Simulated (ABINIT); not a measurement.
# SnS2 (Berndtite-2T): a self-consistent loop beyond G0W0, cycle by cycle, part 3 of 3

Wanted: G0W0 and self-consistent gaps of SnS2 (Berndtite-2T), with the cost of the cycles.

ABINIT 10.8.3; PBE and many-body steps on it, plane waves. Known limits of the many-body steps: not at the basis limit; no spin-orbit coupling; coarse k mesh.

So far. Step 8 (evGW0, cycle 4): Against the cycle before, the gap moves by −0.003 eV. Step 11 (evGW, cycle 1): Against G0W0 in ABINIT (3×3×2 mesh, 193 bands, screening to 163.3 eV, Godby-Needs plasmon pole), the gap moves by +0.267 eV.

The database entry behind the starting cell differs from later determinations by our own check (c about 0.5 % short), so it need not match the best structure at ambient conditions.

### 13. Screening, 3×3×2 mesh, 193 bands, screening to 163.3 eV

This step: RPA screening on PBE from quasiparticle energies, plane waves, norm-conserving pseudopotentials.

File run.abi:

```
acell 3*1.0 Angstrom
rprim 
  3.639000000016 -0.000000000004 0.000000000000
  -1.819500000005 3.151466444388 0.000000000000
  0.000000000000 0.000000000000 5.868000000000
ntypat 2
znucl 50 16
natom 3
typat 1 2 2
xred 
  0.000000000000 0.000000000000 0.000000000000
  0.333333333333 0.666666666667 0.250000000000
  0.666666666667 0.333333333333 0.750000000000
pp_dirpath "pseudos"
pseudos "Sn.upf, S.upf"
ecut 38
ngkpt 3 3 2
nshiftk 1
shiftk 0 0 0
kptopt 1
chksymbreak 0
istwfk *1
occopt 1
irdwfk 1
optdriver 3
nband 193
ecuteps 6
inclvkb 2
awtr 1
symchi 1
irdqps 1
gwcalctyp 10
nqptdm 5
qptdm 
  0.3333333333 0.0000000000 0.0000000000
  0.3333333333 0.3333333333 0.0000000000
  0.0000000000 0.0000000000 0.5000000000
  0.3333333333 0.0000000000 0.5000000000
  0.3333333333 0.3333333333 0.5000000000
indata_prefix "in"
outdata_prefix "out"
tmpdata_prefix "tmp"
```

File mrgscr.stdin:

```
2
merged
q0_SCR
out_SCR
1
```

The run is started by

```console
> OMP_NUM_THREADS=1 mpirun -n 4 abinit run.abi > log; mrgscr < mrgscr.stdin
```

Numbers of over 12 decimals in the logs are rounded to 6 here.

The program printed:

```text
.Version 10.8.3 of ABINIT. v10.8.2 released Aug 2026.

 Symmetries : space group P-3 m 1 (#164); Bravais hP (primitive hexag.)
[... echo of the input left out ...]
== DATASET  1 ==================================================================
-   mpi_nproc: 4, omp_nthreads: 1 (-1 if OMP is not activated)

--- !DatasetInfo
iteration_state: {dtset: 1, }
dimensions: {natom: 3, nkpt: 6, mband: 193, nsppol: 1, nspinor: 1, nspden: 1, mpw: 5155, }
cutoff_energies: {ecut:  38.0, pawecutdg:  -1.0, }
[...]
q-point number  1        q = ( 0.333333, 0.000000, 0.000000) [r.l.u.]
--------------------------------------------------------------------------------
[... chi0 elements left out ...]
  Average fulfillment of the sum rule on Im[epsilon] for q-point    2 :     81.31  [%]

--------------------------------------------------------------------------------
  q-point number  2        q = ( 0.333333, 0.333333, 0.000000) [r.l.u.]
--------------------------------------------------------------------------------
[... chi0 elements left out ...]
  Average fulfillment of the sum rule on Im[epsilon] for q-point    3 :     78.86  [%]

 [... 3 further q-points ...]
```

Wall time 33 s (4 MPI ranks of Intel Xeon 6975P-C (Granite Rapids), shared host); peak memory 1 GiB; 2.2 min of CPU time.

This step gave:

* plasma frequency: 26.39 eV
* plane waves in the screening matrix: 313

This screening reads the quasiparticle levels of the cycle before.

### 14. evGW, cycle 2

This step: evGW on PBE, plane waves, norm-conserving pseudopotentials.

run.abi: that of step 13 with these lines changed.

```diff
@@ -24,12 +24,10 @@
 irdwfk 1
-optdriver 3
+optdriver 4
 nband 193
-ecuteps 6
-inclvkb 2
-awtr 1
-symchi 1
-irdqps 1
 gwcalctyp 10
-nqptdm 5
-qptdm 
+ecutsigx 38
+symsigma 1
+nkptgw 6
+kptgw 
+  0.0000000000 0.0000000000 0.0000000000
   0.3333333333 0.0000000000 0.0000000000
@@ -39,2 +37,13 @@
   0.3333333333 0.3333333333 0.5000000000
+bdgw 
+  12 21
+  12 21
+  12 21
+  12 21
+  12 21
+  12 21
+ecuteps 6
+irdscr 1
+ppmodel 1
+irdqps 1
 indata_prefix "in"
```

The run is started by

```console
> OMP_NUM_THREADS=1 mpirun -n 4 abinit run.abi > log
```

The program printed:

```text
.Version 10.8.3 of ABINIT. v10.8.2 released Aug 2026.

 Symmetries : space group P-3 m 1 (#164); Bravais hP (primitive hexag.)
[... echo of the input left out ...]
== DATASET  1 ==================================================================
-   mpi_nproc: 4, omp_nthreads: 1 (-1 if OMP is not activated)

--- !DatasetInfo
iteration_state: {dtset: 1, }
dimensions: {natom: 3, nkpt: 6, mband: 193, nsppol: 1, nspinor: 1, nspden: 1, mpw: 5155, }
cutoff_energies: {ecut:  38.0, pawecutdg:  -1.0, }
[...]
.  kptgw no:  4; Maximum DeltaE = (  -0.003  -0.001) for band index:  1
.  kptgw no:  5; Maximum DeltaE = (   0.025  -0.008) for band index:  1
.  kptgw no:  6; Maximum DeltaE = (  -0.028   0.003) for band index:  4

== END DATASET(S) ==============================================================
================================================================================

 -outvars: echo values of variables after computation  --------
           etotal      0.0000000000E+00
            nband         193
             nkpt           6
          spgroup         164
 [... the other variables as echoed above ...]

 Calculation completed.
```

The job ended after 2.3 min (4 MPI ranks; peak memory 1.1 GiB).

This step gave:

```
quasiparticle gap on the mesh                         : 3.090 eV
gap of the density functional on the mesh             : 1.903 eV
k of the valence top                                  : 0, 0, 0
k of the conduction bottom                            : 0.3333, 0, 0.5
least direct quasiparticle gap on the computed points : 3.192 eV
```

Against the cycle before, the gap moves by +0.006 eV.

### 15. The runs together

Times are wall times on 4 MPI ranks of Intel Xeon 6975P-C (Granite Rapids), shared host, good to a factor of about two. A run's time includes the screening step that it read.

| run | mesh | bands | screening cutoff (eV) | DFT gap (eV) | gap on the mesh (eV) | direct (eV) | ε∞ used | time |
| --- | --- | --- | --- | --- | --- | --- | --- | --- |
| G0W0 | 3×3×2 | 193 | 163.3 | 1.903 | 2.817 | 2.907 | 11.04 | 93 s |
| evGW0, cycle 1 | 3×3×2 | 193 | 163.3 | 1.903 | 3.074 | 3.169 | 11.04 | 3.3 min |
| evGW0, cycle 2 | 3×3×2 | 193 | 163.3 | 1.903 | 2.914 | 3.011 | 11.04 | 3.4 min |
| evGW0, cycle 3 | 3×3×2 | 193 | 163.3 | 1.903 | 2.936 | 3.032 | 11.04 | 3.3 min |
| evGW0, cycle 4 | 3×3×2 | 193 | 163.3 | 1.903 | 2.933 | 3.030 | 11.04 | 3.4 min |
| evGW, cycle 1 | 3×3×2 | 193 | 163.3 | 1.903 | 3.084 | 3.185 | 9.04 | 3.6 min |
| evGW, cycle 2 | 3×3×2 | 193 | 163.3 | 1.903 | 3.090 | 3.192 | 8.83 | 3.4 min |

### 16. Outcome

| Quantity | Value |
| --- | --- |
| G0W0 | 2.817 eV |
| evGW0, cycle 1 | 3.074 eV |
| evGW0, cycle 2 | 2.914 eV |
| evGW0, cycle 3 | 2.936 eV |
| evGW0, cycle 4 | 2.933 eV |
| evGW, cycle 1 | 3.084 eV |
| evGW, cycle 2 | 3.090 eV |
| known limits | not at the basis limit; no spin-orbit coupling; coarse k mesh |

**Reading.** Only the bands that the input lists are updated; the others, empty or deep, keep the functional's energies or take a rigid shift. The evGW loop starts from the last levels of evGW0, so its cycles and time come on top of those. evGW0 ends at 2.93 eV, +0.12 eV from G0W0, after 4 cycles that took 8.9 min beside the first screening; the last moved the gap by 0.003 eV. evGW ends at 3.09 eV, +0.27 eV from G0W0, after 2 cycles that took 6.9 min beside the first screening; the last moved the gap by 0.006 eV. The first cycle of evGW0 takes the full correction, without the factor Z, so it overshoots the one-shot value. Bands and cutoff are finite, so the gap is not at the basis limit. The miss can reach some tenths of an eV and take either sign; the mesh is an error of its own. A denser mesh or path gives a starting gap of 1.42 eV: the GW mesh misses a band edge, so its gaps are not the fundamental one. The 3×3×2 mesh is coarse for this cell, which bears on the long-range parts of exchange and screening. In the updated screening the q = 0 part is built from Kohn-Sham bands under a rigid shift, the other q from the quasiparticle levels. The many-body steps are scalar-relativistic: spin-orbit coupling is not in them.

[Paths, hosts, dates, memory and timing lines, banners, echoed tables and standing remarks are left out of the program output.]

[Logs are printed without paths, hosts, clocks, repeated set-up lines and the standing remarks that a program may print on its own settings, such as how far it seeks lower states.]

[Runs of the session that timed out or met a known fault of the program may be left out.]

[Hosts, paths, dates, database ids (printed as entryN), source tags and the programs' standing remarks are cut or masked in the printed files.]

[G0W0 gaps are taken among the corrected bands and points alone; a level outside them can change the order at an edge.]

[Where the unnamed code stands beside ABINIT at settings called matched, ABINIT's density can come from a denser mesh and the files from another edition; pairs whose starting gaps differed by over 0.03 eV were left out, so agreement reads better than it is.]
